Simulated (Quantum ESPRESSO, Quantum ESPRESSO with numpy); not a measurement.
# What limits the mobility in ZrO2 (Cubic zirconia), part 2 of 2

Wanted: Fröhlich constants, polaron energies and a first estimate of mobilities in ZrO2 (Cubic zirconia).

Quantum ESPRESSO 7.5; DFT PBE, scalar-relativistic, plane waves, PseudoDojo norm-conserving pseudopotentials.

So far, mean eps_0 (ions relaxed, fixed cell): step 6 (modes, infrared intensities and the static constant) 40.0.

The database entry behind the starting cell differs from later determinations by our own check (about 0.5 % short), so it need not match the best structure at ambient conditions.

## (7) Zone-centre modes with the field of longitudinal waves

File dynmat.in:

```
&INPUT
  fildyn = 'g.dyn'
  asr    = 'simple'
  fileig = 'dynmat.eig'
  q(1)   = 1.0
  q(2)   = 0.0
  q(3)   = 0.0
/
```

Run with:

```console
$ dynmat.x -in dynmat.in > dynmat.out
```

Output:

```text
[banner, memory and clock lines left out]
Program DYNMAT v.7.5

     Reading Dynamical Matrix from file g.dyn
     ...Force constants read
     ...epsilon and Z* read

     Polarizability (A^3 units)
     multiply by 0.387444 for Clausius-Mossotti correction
        12.297357   -0.000000   -0.000000
        -0.000000   12.297357   -0.000000
        -0.000000   -0.000000   12.297357

     IR activities are in (D/A)^2/amu units

# mode   [cm-1]    [THz]      IR
    1     -0.00   -0.0000    0.0000
    2      0.00    0.0000    0.0000
    3      0.00    0.0000    0.0000
[...]
freq (    7) =      17.139491 [THz] =     571.711894 [cm-1]
 ( -0.000000   0.000000     0.000000   0.000000     0.000000   0.000000   )
 (  0.705316   0.000000    -0.050063   0.000000    -0.004733   0.000000   )
 ( -0.705316   0.000000     0.050063   0.000000     0.004733   0.000000   )
     freq (    8) =      17.139491 [THz] =     571.711894 [cm-1]
[...]
freq (    9) =      19.633680 [THz] =     654.909056 [cm-1]
[...]
(  0.686312   0.000000     0.000000   0.000000    -0.000000   0.000000   )
 (  0.686312   0.000000    -0.000000   0.000000     0.000000   0.000000   )
 **************************************************************************
```

Elapsed: 0.63 s, on 1 thread of Intel Xeon 6975P-C (Granite Rapids), shared host; peak memory 0.43 GiB.

## (8) Models fed with these numbers

The masses and dielectric data now enter closed formulas: Feynman's polaron for polar coupling, and, with the potentials and the stiffness, relaxation times for acoustic, polar and impurity scattering.

This step: DFT PBE, scalar-relativistic, plane waves, PseudoDojo norm-conserving pseudopotentials (Quantum ESPRESSO with numpy post-processing).

This step gave:

```yaml
electron_hydrogenic_level: 7.79 meV, effective-mass donor or acceptor, conductivity mass and static constant
electron_bohr_radius: 23.1 Å
hole_hydrogenic_level: 6.01 meV, effective-mass donor or acceptor, conductivity mass and static constant
hole_bohr_radius: 29.9 Å
froehlich_estimate_of_the_gap_shift: -342 meV, zero-point, weak-coupling estimate
wannier_exciton_binding: 165, 3.39 meV, with eps_inf and with eps_static
```

Parabolic valleys; elastic rates added, polar scattering with in-scattering (Rode's ladder). Electrons at 300 K, model:

```csv
n = N_ionised (cm^-3),mobility (cm²/Vs),|S| (uV/K),conductivity (S/cm),power factor (uW/cm K²)
1.00e15,92.4,1103,0.0148,0.018
1.00e16,92.3,905,0.148,0.121
1.00e17,91.7,707,1.47,0.734
1.00e18,87.9,510,14.1,3.67
1.00e19,74.2,317,119,11.9
1.00e20,45.5,128,729,12
```

Parabolic valleys; elastic rates added, polar scattering with in-scattering (Rode's ladder). Holes at 300 K, model:

```csv
n = N_ionised (cm^-3),mobility (cm²/Vs),|S| (uV/K),conductivity (S/cm),power factor (uW/cm K²)
1.00e15,90.2,1182,0.0145,0.0202
1.00e16,90.2,983,0.144,0.14
1.00e17,89.7,785,1.44,0.886
1.00e18,87.1,588,14,4.83
1.00e19,77,394,123,19.2
1.00e20,56.7,201,908,36.7
```

Isotropic Froehlich model, one effective LO mode; binding, v, w, mass and radius near 0 K, while the mobility takes v and w at 300 K. Polarons, by row:

```csv
carrier,Froehlich alpha,alpha hw (meV),Feynman binding energy (meV),v,w,model mass v²/w² (band masses),radius (Å),Hellwarth mobility at 300 K (cm²/Vs)
electron,1.92,156,161,3.19,2.68,1.41,12.4,23.1
hole,2.29,186,192,3.25,2.62,1.53,9.46,22.9
```

300 K, model. The mobility by carriers; values in cm²/Vs:

```csv
carriers (cm^-3),"electron, mobility","hole, mobility"
1.0e15,92.4,90.2
1.0e16,92.3,90.2
1.0e17,91.7,89.7
1.0e18,87.9,87.1
1.0e19,74.2,77
1.0e20,45.5,56.7
```

Models at n = N_ionised = 1e16 cm^-3; no intervalley or optical deformation scattering. Table of electron mobility by temperature; values in cm²/Vs:

```csv
temperature (K),Hellwarth polaron,acoustic,polar optical,impurity,total
100,4940,30500,57300,74600,12400
150,307,16600,2540,1.2e5,2070
200,81.5,10800,515,1.8e5,484
300,23.1,5880,94.2,3.0e5,92.3
400,12.7,3820,37.6,4.4e5,37.1
500,9.02,2730,21.2,5.9e5,21
700,6.14,1650,11.1,9.2e5,11
```

Models at n = N_ionised = 1e16 cm^-3; no intervalley or optical deformation scattering. The hole mobility by temperature; values in cm²/Vs:

```csv
temperature (K),Hellwarth polaron,acoustic,polar optical,impurity,total
100,4920,4690,62400,1.1e5,3710
150,305,2550,2770,1.8e5,1230
200,80.9,1660,561,2.6e5,401
300,22.9,902,103,4.5e5,90.2
400,12.6,586,40.9,6.5e5,37.8
500,8.97,419,23.1,8.8e5,21.7
700,6.15,253,12,1.4e6,11.5
```

Formulas: α = (e²/4πε₀ħ)(1/ε∞ − 1/ε₀)√(m/2ħω) with the density-of-states mass of one valley; Feynman's variational v and w at temperature (Ōsaka), with Hellwarth's mobility on the conductivity mass; acoustic rate ∝ D² kT g(E)/C; Brooks–Herring impurities; elastic rates added at each energy, and the polar term solved with its in-scattering on Rode's ladder of energies E ± ħω; hydrogenic level 13.6 eV · m/ε₀² on the conductivity mass.

The models took:

| Item | Value |
| --- | --- |
| masses from | DFT PBE, scalar-relativistic, plane waves, PseudoDojo norm-conserving pseudopotentials  |
| coupling from | DFT PBE, scalar-relativistic, plane waves, PseudoDojo norm-conserving pseudopotentials  |
| ε∞ | 5.743  |
| ε static | 40.05  |
| LO energy | 81.2 meV, effective (Hellwarth-Biaggio B) |
| longitudinal modulus | 435.3 GPa |
| potential reference | deepest semicore band  |
| electron DOS mass | 0.989 m_e, one valley and band |
| electron conductivity mass | 0.918 m_e |
| electron valleys or bands | 2  |
| electron deformation potential | 2.24 eV (0.5 at least) |
| hole DOS mass | 1.4 m_e, one valley and band |
| hole conductivity mass | 0.709 m_e |
| hole valleys or bands | 3  |
| hole deformation potential | 5.01 eV (0.5 at least) |

## (9) Outcome

| Property | Result |
| --- | --- |
| electron polaron | α = 1.92, binding 161 meV, Hellwarth mobility (polar modes) 23.1 cm²/Vs at 300 K |
| hole polaron | α = 2.29, binding 192 meV, Hellwarth mobility (polar modes) 22.9 cm²/Vs at 300 K |
| electron mobility, model, 300 K, 1e17 cm⁻³ | 91.7 cm²/Vs |
| hole mobility, model, 300 K, 1e17 cm⁻³ | 89.7 cm²/Vs |
| electron hydrogenic level | 7.79 meV, effective-mass donor or acceptor, conductivity mass and static constant |
| electron bohr radius | 23.1 Å |
| hole hydrogenic level | 6.01 meV, effective-mass donor or acceptor, conductivity mass and static constant |
| hole bohr radius | 29.9 Å |
| Fröhlich estimate of the gap shift | -342 meV, zero-point, weak-coupling estimate |
| Wannier exciton binding | 165, 3.39 meV, with eps_inf and with eps_static |

**Reading.** Both carriers couple with intermediate strength, and form large polarons of raised mass. The continuum model cannot tell whether a carrier traps itself on a few atoms, as holes do in many halides and oxides. Two models stand side by side: the polaron model dresses the carrier and counts polar modes alone, while the relaxation-time model keeps the bare mass and adds acoustic and impurity scattering, so their mobilities need not agree. Hellwarth's formula also reads low where kT is well under the phonon energy, by about 3kT/2ħω. For electrons at 300 K and 1e16 cm⁻³ the polar optical scattering limits the model's mobility. For holes at 300 K and 1e16 cm⁻³ the polar optical scattering limits the model's mobility. These are closed-form models on parabolic, isotropic bands, good for trends. They leave out intervalley, optical deformation and piezoelectric scattering, so where polar coupling is weak the mobilities can be several times too high, for holes up to ten times. Semilocal functionals usually give gaps that are too small, and light masses that are too light along with them. Spin–orbit coupling is left out, which can shift and split bands of the heavier elements.

[Launcher and loader lines and one remark on files are left out of these logs.]

[Logs are printed without paths, hosts, clocks, repeated set-up lines and the standing remarks that a program may print on its own settings, such as how far it seeks lower states.]

[Hosts, paths, dates, database ids (printed as entryN), source tags and the programs' standing remarks are cut or masked in the printed files.]
